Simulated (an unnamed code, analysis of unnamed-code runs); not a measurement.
## Formation energy and levels of the vacancy V_Br in LiBr (Fm-3m)

Charge states of V_Br in LiBr (Fm-3m), set against the band edges. Model: a cell of 54 host atoms with 1 Br taken out.

Method: place-levels on PBE runs: charge-transition levels and formation energies with image-charge correction and potential alignment at the atomic sites, in the unnamed code.

**1. Starting point**

The cell holds 53 atoms: 27 Li and 26 Br. Cell: a = 11.686 Å, b = 11.686 Å, c = 11.686 Å, α = 60.0°, β = 60.0°, γ = 60.0°. It derives from LiBr (space group Fm-3m). Nearest the centre at fractional (0.500, 0.500, 0.500): Li46 at 2.75 Å, Li50 at 2.75 Å, Li34 at 2.75 Å, Li28 at 2.75 Å, Li44 at 2.75 Å, Li32 at 2.75 Å, Br26 at 3.90 Å, Br24 at 3.90 Å.

Known beforehand: the electronic dielectric constant, 3.56, and the static one, 12.63, from a response run on this crystal (DFPT, PBEsol) at that run's own cell.

The cell's shortest repeat is 11.7 Å.

**2. The runs of each charge state**

Levels follow from differences of total energies between charge states, each relaxed by itself.

Random displacements of about 0.05 Å break the site symmetry at the start, so that the relaxation can reach a distorted minimum if there is one. Forces are taken at the zone centre alone. The cell holds 1 electron fewer than the neutral one, with a uniform background that keeps it neutral on the whole.

The sampling was tested on the host first: at the k-points planned (1x1x1 Gamma-centred) its energy lies 0.036 eV an atom from the dense-mesh value, so the final energies take a denser sampling.

One state's input; the others differ in charge, spin, start and seed, and in occupations where the table says so.

qp1.relax_smeared/input.yaml reads:

```yaml
crystal:
  lattice:
    - [0.0, 8.26332067, 8.26332067]
    - [8.26332067, 0.0, 8.26332067]
    - [8.26332067, 8.26332067, 0.0]
  atoms:
    - { symbol: Li, position: [0.0, 0.0, 0.0] }
    - { symbol: Br, position: [0.16666667, 0.16666667, 0.16666667] }
[... 7 atom lines left out ...]
    - { symbol: Br, position: [0.16666667, 0.5, 0.5] }
[... 1 atom line left out ...]
    - { symbol: Br, position: [0.16666667, 0.5, 0.83333333] }
[... 3 atom lines left out ...]
    - { symbol: Br, position: [0.16666667, 0.83333333, 0.5] }
[... 5 atom lines left out ...]
    - { symbol: Br, position: [0.5, 0.16666667, 0.5] }
[... 1 atom line left out ...]
    - { symbol: Br, position: [0.5, 0.16666667, 0.83333333] }
[... 1 atom line left out ...]
    - { symbol: Br, position: [0.5, 0.5, 0.16666667] }
[... 1 atom line left out ...]
    - { symbol: Li, position: [0.33333333, 0.33333333, 0.66666667] }
    - { symbol: Br, position: [0.5, 0.5, 0.83333333] }
[... 1 atom line left out ...]
    - { symbol: Br, position: [0.5, 0.83333333, 0.16666667] }
    - { symbol: Li, position: [0.33333333, 0.66666667, 0.33333333] }
    - { symbol: Br, position: [0.5, 0.83333333, 0.5] }
    - { symbol: Li, position: [0.33333333, 0.66666667, 0.66666667] }
[... 4 atom lines left out ...]
    - { symbol: Br, position: [0.83333333, 0.16666667, 0.5] }
[... 3 atom lines left out ...]
    - { symbol: Br, position: [0.83333333, 0.5, 0.16666667] }
    - { symbol: Li, position: [0.66666667, 0.33333333, 0.33333333] }
    - { symbol: Br, position: [0.83333333, 0.5, 0.5] }
    - { symbol: Li, position: [0.66666667, 0.33333333, 0.66666667] }
[... 1 atom line left out ...]
    - { symbol: Li, position: [0.66666667, 0.66666667, 0.0] }
[... 1 atom line left out ...]
    - { symbol: Li, position: [0.66666667, 0.66666667, 0.33333333] }
[... 1 atom line left out ...]
    - { symbol: Li, position: [0.66666667, 0.66666667, 0.66666667] }
    - { symbol: Br, position: [0.83333333, 0.83333333, 0.83333333] }
  host:
    repeats: [3, 3, 3]
    atoms:
      - { symbol: Li, position: [0.0, 0.0, 0.0] }
      - { symbol: Br, position: [0.5, 0.5, 0.5] }
total_charge: 1
basis:
  ecutwfc: 420
  xc_grid: 2
hamiltonian:
  xc: pbe
kpoints:
  mp_grid: { grid: [1, 1, 1] }
scf:
  occupations: { method: fermi_dirac, width: 0.01 }
  max_iter: 100
output:
  forces: true
  charged_corrections:
    epsilon: 3.56
    static_epsilon: 12.63
    defect_position: [0.5, 0.5, 0.5]
relax:
  f_tol: 0.01
  max_steps: 80
  random_displacement: { amplitude: 0.05, seed: 4676 }
checkpoint:
  write: "../qp1.relax_smeared.run"
  compress: false
  write_wavefunctions: true
  write_every: 100000
```

Command:

```bash
dft run input.yaml --threads 4 --pin off --max-ram 7536MiB --backend cpu --events-out ev --progress --plain --runs-dir out
```

Defect states can disperse in a cell of this size, so the energy is taken again at a 2×2×2 shifted mesh, on the relaxed structure.

The run of this state that the levels use, under PBE:

qp1.point/input.yaml reads:

```yaml
crystal:
  checkpoint: "../qp1.relax_smeared.run"
  host: checkpoint
total_charge: 1
basis:
  ecutwfc: 420
  xc_grid: 2
hamiltonian:
  xc: pbe
kpoints:
  mp_grid: { grid: [2, 2, 2], shift: [0.5, 0.5, 0.5] }
scf:
  occupations: { method: fermi_dirac, width: 0.01 }
  max_iter: 100
output:
  forces: true
  eigenvalues: true
  charged_corrections:
    epsilon: 3.56
    static_epsilon: 12.63
    defect_position: [0.5, 0.5, 0.5]
  eigenstates: { localisation: true }
  populations: true
  band_densities: [{ bands: [v1, v1] }, { bands: [c1, c1] }]
  write_density: true
  write_potential: true
  volumetric_format: npy
checkpoint:
  read: "../qp1.relax_smeared.run"
  write: "../qp1.point.run"
  compress: false
  write_wavefunctions: false
  write_every: 100000
```

Relaxations under PBE at the zone centre alone; times on 4 threads of AMD EPYC 9R45, shared host:

| charge | moment (μB) | occupations | outcome | steps | largest displacement against the far atoms (Å) | time |
| --- | --- | --- | --- | --- | --- | --- |
| 0 | 1 | fermi-dirac | converged | 3 | 0.03 | 15 s |
| +1 | 0 | fermi-dirac | converged | 4 | 0.31 | 5.5 s |

Single points under PBE at a 2×2×2 shifted mesh; times on 4 threads of AMD EPYC 9R45, shared host:

| charge | moment (μB) | occupations | outcome | time |
| --- | --- | --- | --- | --- |
| 0 | 1 | fermi-dirac | converged | 36 s |
| +1 | 0 | fermi-dirac | converged | 16 s |

Distances (Å) from the ideal centre to the nearest atoms after relaxation with PBE:

| charge | moment (μB) | 1. | 2. | 3. | 4. | 5. | 6. |
| --- | --- | --- | --- | --- | --- | --- | --- |
| 0 | 1 | Li 2.75 | Li 2.76 | Li 2.76 | Li 2.77 | Li 2.77 | Li 2.77 |
| +1 | 0 | Li 3.06 | Li 3.06 | Li 3.06 | Li 3.06 | Li 3.06 | Li 3.06 |

**3. Levels against the band edges, PBE**

A charged cell interacts with its images and the background, and its potential has another zero than the host's. place-levels removes the first by a point-charge model, screened by the static dielectric constant since the ions have relaxed around the charge, and the second by comparing potentials at atoms far from the defect.

The host is a run of the defect-free crystal in the same cutoffs, grids and k-points, so that basis and sampling errors cancel in part in the differences. Its band edges come from a run of the primitive cell that searches the zone for them. Chemical potentials are energies per atom of Br (solid Br2 (Cmce)), run with the same functional and cutoff.

levels.point.yaml reads:

```yaml
host:
  run: host.point.run
  levels_from: { run: edges.point.run }
states: [q0_M1.point.run, qp1.point.run]
geometry_from:
  q0_M1.point.run: q0_M1.relax_smeared.run
  qp1.point.run: qp1.relax_smeared.run
chemical_potentials:
  Br:
    energy: -2783.181361
    dataset: "<sha256 of the dataset>"
epsilon: 3.56
static_epsilon: 12.63
vertical:
  - { from: qp1.point.run, to: qp1.point_neutral.run }
```

Command:

```bash
dft place-levels levels.point.yaml -- --threads 4 --pin off --max-ram 7536MiB
```

Numbers of over 12 decimals in the logs are rounded to 6 here.

The program printed:

```text
(+1/0) 3.990 eV above the valence edge, 0.925 eV under the conduction edge
formation energy of charge +1: -0.019 eV with the Fermi level at the valence edge
formation energy of charge 0: +3.970 eV with the Fermi level at the valence edge
vertical +1 to 0: no energy, since no alignment is typed
  the change from vertical[0].from (qp1.point.run) to vertical[0].to (qp1.point_neutral.run): by its potential at epsilon 3.56 it stands at 0.500 0.500 0.500, with an rms radius of about 1.0 Å (0.6 0.6 0.6 Å across the planes of the cell's vectors); [...]
  edges by pbe of host.levels_from (edges.point.run), its mesh sampled to repeats of 35.06 Å (the valence edge +0.025 eV and the conduction edge -0.266 eV from those of the host's own run), gap 4.915 eV; the host is sampled to repeats of 23.37 Å
  the defect's cells are sampled to repeats of 23.37 Å, like sampling
  charge +1: -77974.7524 eV with its correction of -0.080 eV, at epsilon 12.63, aligned at sites: -0.2385 eV, mean over 21 atomic sites at or beyond 5.84 Å from the defect at [0.5000, 0.5000, 0.5000], with +0.000000 for the charge's moments and without [...]
  charge 0: +0.000 eV for its dipole among its images, +0.000 omitted
  of states[1] (qp1.point.run): its alignment with the host at atomic sites is doubtful: the cell is too small to show whether the defect's potential has decayed: take a larger one
  of states[0] (q0_M1.point.run): its alignment with the host at atomic sites is doubtful: the cell is too small to show whether the defect's potential has decayed: take a larger one
```

The job ended after 0.16 s (4 threads of AMD EPYC 9R45, shared host).

Levels between the charges placed, in eV above the valence top:

|  | gap (eV) | (+1/0) |
| --- | --- | --- |
| PBE | 4.91 | 3.99 |

Corrections by state:

| charge | moment (μB) | image terms and alignment (eV) | band filling (eV) | ε used | over the lowest of its charge, as the program ranks them, band filling apart (eV) |
| --- | --- | --- | --- | --- | --- |
| +1 | 0.0 | -0.080 | - | 12.63 | 0.000 |
| 0 | 1.0 | 0.000 | - | - | 0.000 |

The charged structures listed were also run neutral, and place-levels reads from each pair, by the potential or the spins, how wide the charge is by which they differ; that can be the carrier of either run.

| charge | rms radius (Å) | spread where it is widest against the cell (Å) | wide from (Å) | reading |
| --- | --- | --- | --- | --- |
| +1 | 1.0 | 0.60 | 1.65 | narrow |

The neutral runs of these pairs need not share the spin of the lowest neutral state, and very wide values only mean spread over the cell.

From the program's caveats on the states, each cut to its opening words:

- charge +1, 0 (1 μB): its alignment with the host at atomic sites is doubtful: the cell is too small to show whether the defect's potential has decayed: take a larger one

Chemical potentials of the elements' reference phases, run alike. Formation energy by charge state (elemental references; gap 4.91 eV):

| charge | at valence top (eV) | at conduction bottom (eV) | correction included (eV) |
| --- | --- | --- | --- |
| +1 | -0.02 | 4.90 | -0.08 |
| 0 | 3.97 | 3.97 | 0.00 |

| Fermi level (eV) | lowest formation energy (eV) |
| --- | --- |
| 0.00 | -0.02 |
| 0.45 | 0.43 |
| 0.89 | 0.87 |
| 1.34 | 1.32 |
| 1.79 | 1.77 |
| 2.23 | 2.21 |
| 2.68 | 2.66 |
| 3.13 | 3.11 |
| 3.58 | 3.56 |
| 4.02 | 3.97 |
| 4.47 | 3.97 |
| 4.91 | 3.97 |

**4. Effect of the sampling**

The relaxations' own energies give the levels at their sampling, for comparison.

levels.relax_mesh.yaml reads:

```yaml
host:
  run: host.relax.run
  levels_from: { run: edges.relax.run }
states: [q0_M1.relax_smeared.run, qp1.relax_smeared.run]
chemical_potentials:
  Br:
    energy: -2783.181361
    dataset: "<sha256 of the dataset>"
```

Command:

```bash
dft place-levels levels.relax_mesh.yaml -- --threads 4 --pin off --max-ram 7536MiB
```

The program printed:

```text
(+1/0) 3.749 eV above the valence edge, 1.165 eV under the conduction edge
formation energy of charge +1: -0.223 eV with the Fermi level at the valence edge
formation energy of charge 0: +3.527 eV with the Fermi level at the valence edge
  edges by pbe of host.levels_from (edges.relax.run), its mesh sampled to repeats of 35.06 Å (the valence edge -0.038 eV and the conduction edge -0.027 eV from those of the host's own run), gap 4.915 eV; the host is sampled to repeats of 11.69 Å
[... the lines on each state left out ...]
```

Wall time 0.07 s (4 threads).

Levels between neighbouring charges, in eV above the valence top:

|  | gap (eV) | (+1/0) |
| --- | --- | --- |
| the zone centre alone | 4.91 | 3.75 |
| a 2×2×2 shifted mesh | 4.91 | 3.99 |

Going from the zone centre alone to a 2×2×2 shifted mesh moves the levels that carry no band-filling term by up to 0.24 eV and formation energies against the elements by up to 0.44 eV.

**5. A changed set-up**

A choice is tested by changing it alone.

levels.try0.yaml is levels.point.yaml with these lines changed:

```diff
-epsilon: 3.56
-static_epsilon: 12.63
+epsilon: 500.0
+static_epsilon: 500.0
```

Command:

```bash
dft place-levels levels.try0.yaml -- --threads 4 --pin off --max-ram 7536MiB
```

The program printed:

```text
(+1/0) 4.093 eV above the valence edge, 0.822 eV under the conduction edge
formation energy of charge +1: -0.123 eV with the Fermi level at the valence edge
formation energy of charge 0: +3.970 eV with the Fermi level at the valence edge
vertical +1 to 0: no energy, since no alignment is typed
[...]
[... the lines on each state left out ...]
```

Run time: 0.16 s. Hardware: 4 threads of AMD EPYC 9R45 (Zen 5), shared host.

The change: a very large dielectric constant, which removes the point-charge term and changes the alignment.

Levels in eV above the valence top; the changed ones are not the defect's:

|  | gap (eV) | (+1/0) |
| --- | --- | --- |
| changed | 4.91 | 4.09 |
| as set up | 4.91 | 3.99 |

The largest shift is 0.10 eV.

**6. What came out**

```
gap of the host                                                             : 4.91 eV (PBE)
level (plus 1/0)                                                            : 3.99 eV above the valence top
lowest of the charges placed, just above the valence top (0.02 eV)          : +1
lowest of the charges placed, just below the conduction bottom (0.02 eV)    : 0
lowest formation energy at mid-gap of the charges run, elemental references : 2.44 eV
```

What this shows: Of the charges placed (0 and +1), the lowest changes at 3.99 eV (+1/0) above the valence top, in a gap of 4.91 eV. Charges above +1 and below 0 were not placed, so these runs say nothing of levels that involve them. States placed: +1 at 0 μB; 0 at 1 μB. Other spin states or structures, where not listed, weren't placed. Going from the zone centre alone to a 2×2×2 shifted mesh moves the levels that carry no band-filling term by up to 0.24 eV and formation energies against the elements by up to 0.44 eV. The program doubts the alignment of potentials for at least one state, a sign that the cell is small. What this leaves open: PBE makes the gap too small and tends to spread out bound carriers.

[Logs are printed without paths, hosts, clocks, repeated set-up lines and the standing remarks that a program may print on its own settings, such as how far it seeks lower states.]

[Hosts, paths, dates, database ids (printed as entryN), source tags and the programs' standing remarks are cut or masked in the printed files.]

[Where a table of states has a column of steps, it counts the stored structures, which are thinned; the runs took as many ionic steps or more.]

[A defect's name tells the site on which it was built; relaxed atoms can leave that site.]

[For some hosts the program warned that the k-mesh of the response run may be too coarse for force constants and the static dielectric constant; such warnings are not shown here.]
